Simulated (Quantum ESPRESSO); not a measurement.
# NaNiO2: energy against a fixed spin moment, part 2 of 2

How stiff is the total moment of NaNiO2, and does E(M) have further minima?

Quantum ESPRESSO 7.5; PBE; plane waves with GBRV 1.5 PBE potentials, no spin-orbit coupling.

So far, absolute magnetization (μB): step 2 (the free run) 1.03; step 4 (moment fixed at 0.266 μB) 0.281.

## Step 5: Moment fixed at 0.532 μB

pw.py reads:

```python
from ase import Atoms
from ase.calculators.espresso import Espresso, EspressoProfile

atoms = Atoms(['Na', 'Ni', 'O', 'O'],
    cell=[[2.665, -1.43, 0.0],
         [2.665, 1.43, 0.0],
         [-1.95765926, 0.0, 5.23599754]],
    scaled_positions=[[0.5, 0.5, 0.5],
         [0.0, 0.0, 0.0],
         [0.278, 0.278, 0.795],
         [0.722, 0.722, 0.205]],
    pbc=True,
    magmoms=[0.0, 0.532, 0.0, 0.0])
input_data = {
    'control': {'calculation': 'scf', 'prefix': 'pwscf', 'outdir': './tmp', 'disk_io': 'nowf', 'tprnfor': True, 'tstress': True},
    'system': {'ecutwfc': 40.0, 'ecutrho': 280.0, 'nbnd': 29, 'occupations': 'smearing', 'smearing': 'fd', 'degauss': 0.00734986, 'nspin': 2, 'tot_magnetization': 0.532},
    'electrons': {'conv_thr': 8e-09, 'electron_maxstep': 150, 'mixing_beta': 0.3},
}
atoms.calc = Espresso(
    profile=EspressoProfile(command='mpirun -n 2 pw.x -nk 2', pseudo_dir='pseudo'),
    pseudopotentials={'O': 'o_pbe_v1.2.uspp.F.UPF', 'Ni': 'ni_pbe_v1.4.uspp.F.UPF', 'Na': 'na_pbe_v1.5.uspp.F.UPF'},
    input_data=input_data,
    kpts=(8, 8, 4),
    koffset=(0, 0, 0))
energy = atoms.get_potential_energy(force_consistent=True)
print(f'free energy: {energy:.6f} eV')
print('site moments (muB):', atoms.get_magnetic_moments().round(3))
```

Started as:

```sh
OMP_NUM_THREADS=1 python3 pw.py > pw.log
```

What it wrote:

```text
     [... lines left out ...]
free energy: -6847.023333 eV
site moments (muB): [0.002 0.393 0.059 0.059]
--- espresso.pwo ---
Program PWSCF v.7.5 starts
     [... lines left out ...]
     number of atoms/cell      =            4
     [... lines left out ...]
     number of electrons       =        39.00 (up:  19.77, down:  19.23)
     number of Kohn-Sham states=           29
     kinetic-energy cutoff     =      40.0000  Ry
     charge density cutoff     =     280.0000  Ry
     scf convergence threshold =      8.0E-09
     [... lines left out ...]
      4 Sym. Ops., with inversion, found
     [... lines left out ...]
     number of k points=    78  Fermi-Dirac smearing, width (Ry)=  0.0073
     [... lines left out ...]
     iteration # 17     ecut=    40.00 Ry     beta= 0.30
     [... lines left out ...]
     Magnetic moment per site  (integrated on atomic sphere of radius R)
     atom   1 (R=0.312)  charge=  7.9748  magn=  0.0016
     atom   2 (R=0.266)  charge= 15.2994  magn=  0.3928
     atom   3 (R=0.266)  charge=  5.3107  magn=  0.0594
     atom   4 (R=0.266)  charge=  5.3107  magn=  0.0594
     [... lines left out ...]
     the spin up/dw Fermi energies are     9.4857    9.8005 ev
!    total energy              =    -503.24697681 Ry
     estimated scf accuracy    <          1.2E-09 Ry
     smearing contrib. (-TS)   =      -0.00707448 Ry
     [... lines left out ...]
     total magnetization       =     0.53 Bohr mag/cell
     absolute magnetization    =     0.56 Bohr mag/cell
     convergence has been achieved in  17 iterations
     [... lines left out ...]
     Total force =     0.054048     Total SCF correction =     0.000023
     [... lines left out ...]
          total   stress  (Ry/bohr**3)                   (kbar)     P=      -14.55
     [... lines left out ...]
```

Wall time 45 s (2 MPI ranks of Intel Xeon 6975P-C (Granite Rapids), shared host); peak memory 0.37 GiB.

Read from the output:

```yaml
magnetization: 0.532 μB
absolute_magnetization: 0.558 μB
half_the_difference_of_the_two_fermi_energies: -157.4 meV
largest_moment: 0.3928 μB
```

## Step 6: A faulty input

As a test, an input with a fault in it is run.

pw.in reads:

```
&CONTROL
  calculation = 'scf'
  prefix = 'pwscf'
  outdir = './tmp'
  pseudo_dir = './pseudo'
  disk_io = 'nowf'
  tprnfor = .true.
  tstress = .true.
/
&SYSTEM
  ibrav = 0
  nat = 4
  ntyp = 3
  ecutwfc = 40
  ecutrho = 280
  nbnd = 29
  occupations = 'smearing'
  smearing = 'fd'
  degaus = 0.00734986
  nspin = 2
  starting_magnetization(1) = 0
  starting_magnetization(2) = 0.1111
  starting_magnetization(3) = 0
/
&ELECTRONS
  conv_thr = 8d-09
  electron_maxstep = 75
  mixing_beta = 0.3
/
ATOMIC_SPECIES
Na     22.9898 na_pbe_v1.5.uspp.F.UPF
Ni     58.6934 ni_pbe_v1.4.uspp.F.UPF
O      15.9990 o_pbe_v1.2.uspp.F.UPF
CELL_PARAMETERS angstrom
   2.6650000000   -1.4300000000    0.0000000000
   2.6650000000    1.4300000000    0.0000000000
  -1.9576592612    0.0000000000    5.2359975379
ATOMIC_POSITIONS crystal
Na      0.5000000000    0.5000000000    0.5000000000
Ni      0.0000000000    0.0000000000    0.0000000000
O       0.2780000000    0.2780000000    0.7950000000
O       0.7220000000    0.7220000000    0.2050000000
K_POINTS automatic
8 8 4 0 0 0
```

Started as:

```sh
OMP_NUM_THREADS=1 mpirun -n 2 pw.x -nk 2 -in pw.in > pw.out
```

What it wrote:

```text
     [... lines left out ...]
Program PWSCF v.7.5 starts
     Error in routine  read_namelists (1):
      bad line in namelist &system: "  degaus = 0.00734986" (error could be in the previous line)
 %%%%%%%%%%%%%%%%%%%%%%%%%%%%%%%%%%%%%%%%%%%%%%%%%%%%%%%%%%%%%%%%%%%%%%%%%%%%%%
     stopping ...
```

Wall time 0.72 s (2 MPI ranks); peak memory 0.05 GiB.

The program refused the input before any cycle.

The program's message: “read_namelists (1): bad line in namelist &system: " degaus = 0.00734986" (error could be in the previous line)”

A key was misspelt on purpose.

## Step 7: All moments

The runs not shown differ in the target, the start and the number of states alone. The point at 1.00 μB is the free run, entered with slope zero.

Energy over the lowest against total spin moment:

```csv
total spin moment (μB a cell),energy over the lowest (meV a cell)
0.000,118
0.266,106
0.532,71.7
0.798,26.4
0.996,0
1.064,10.8
1.330,83.6
1.596,171
```

Table of dE/dM by total spin moment:

```
total spin moment (μB a cell)  dE/dM (meV/μB)
                        0.000           0.106
                        0.266           -91.0
                        0.532            -157
                        0.798            -171
                        0.996               0
                        1.064             216
                        1.330             309
                        1.596             342
```

Table of largest site moment by total spin moment:

```
total spin moment (μB a cell)  largest site moment (μB)
                        0.000                    4.5e-5
                        0.266                     0.198
                        0.532                     0.393
                        0.798                     0.583
                        0.996                     0.723
                        1.064                     0.767
                        1.330                     0.936
                        1.596                      1.10
```

## Step 8: What came out

```yaml
moment_of_the_free_run: 1.00 μB a cell
energy_at_zero_total_moment: 118 meV a cell over the lowest
```

In words: At zero total moment the site moments vanish, so the 118 meV a cell is the energy of forming them. The points show one minimum alone. The cell holds one seeded atom, so opposed orders, which may lie lower, cannot form in it. Energies are free energies at an electronic temperature of 1160 K, which lowers moments and differences where the moments are itinerant. No Hubbard term acts here. In such compounds local and semilocal functionals without one often delocalise the d electrons, and can shrink or lose moments and miss the size, sign and order of the couplings. The smearing term is large for its width, so states at the Fermi level are partly filled: at this level the cell is a metal or has a gap of a few widths at most.

[Logs and program files are shortened in this print: banners, set-up blocks, solver, clock and traceback lines can be left out without a mark of their own.]

[Logs are printed without paths, hosts, clocks, repeated set-up lines and the standing remarks that a program may print on its own settings, such as how far it seeks lower states.]

[Hosts, paths, dates, database ids (printed as entryN), source tags and the programs' standing remarks are cut or masked in the printed files.]

[Where a cell is said to come from a database of computed structures, the database is the Materials Project.]
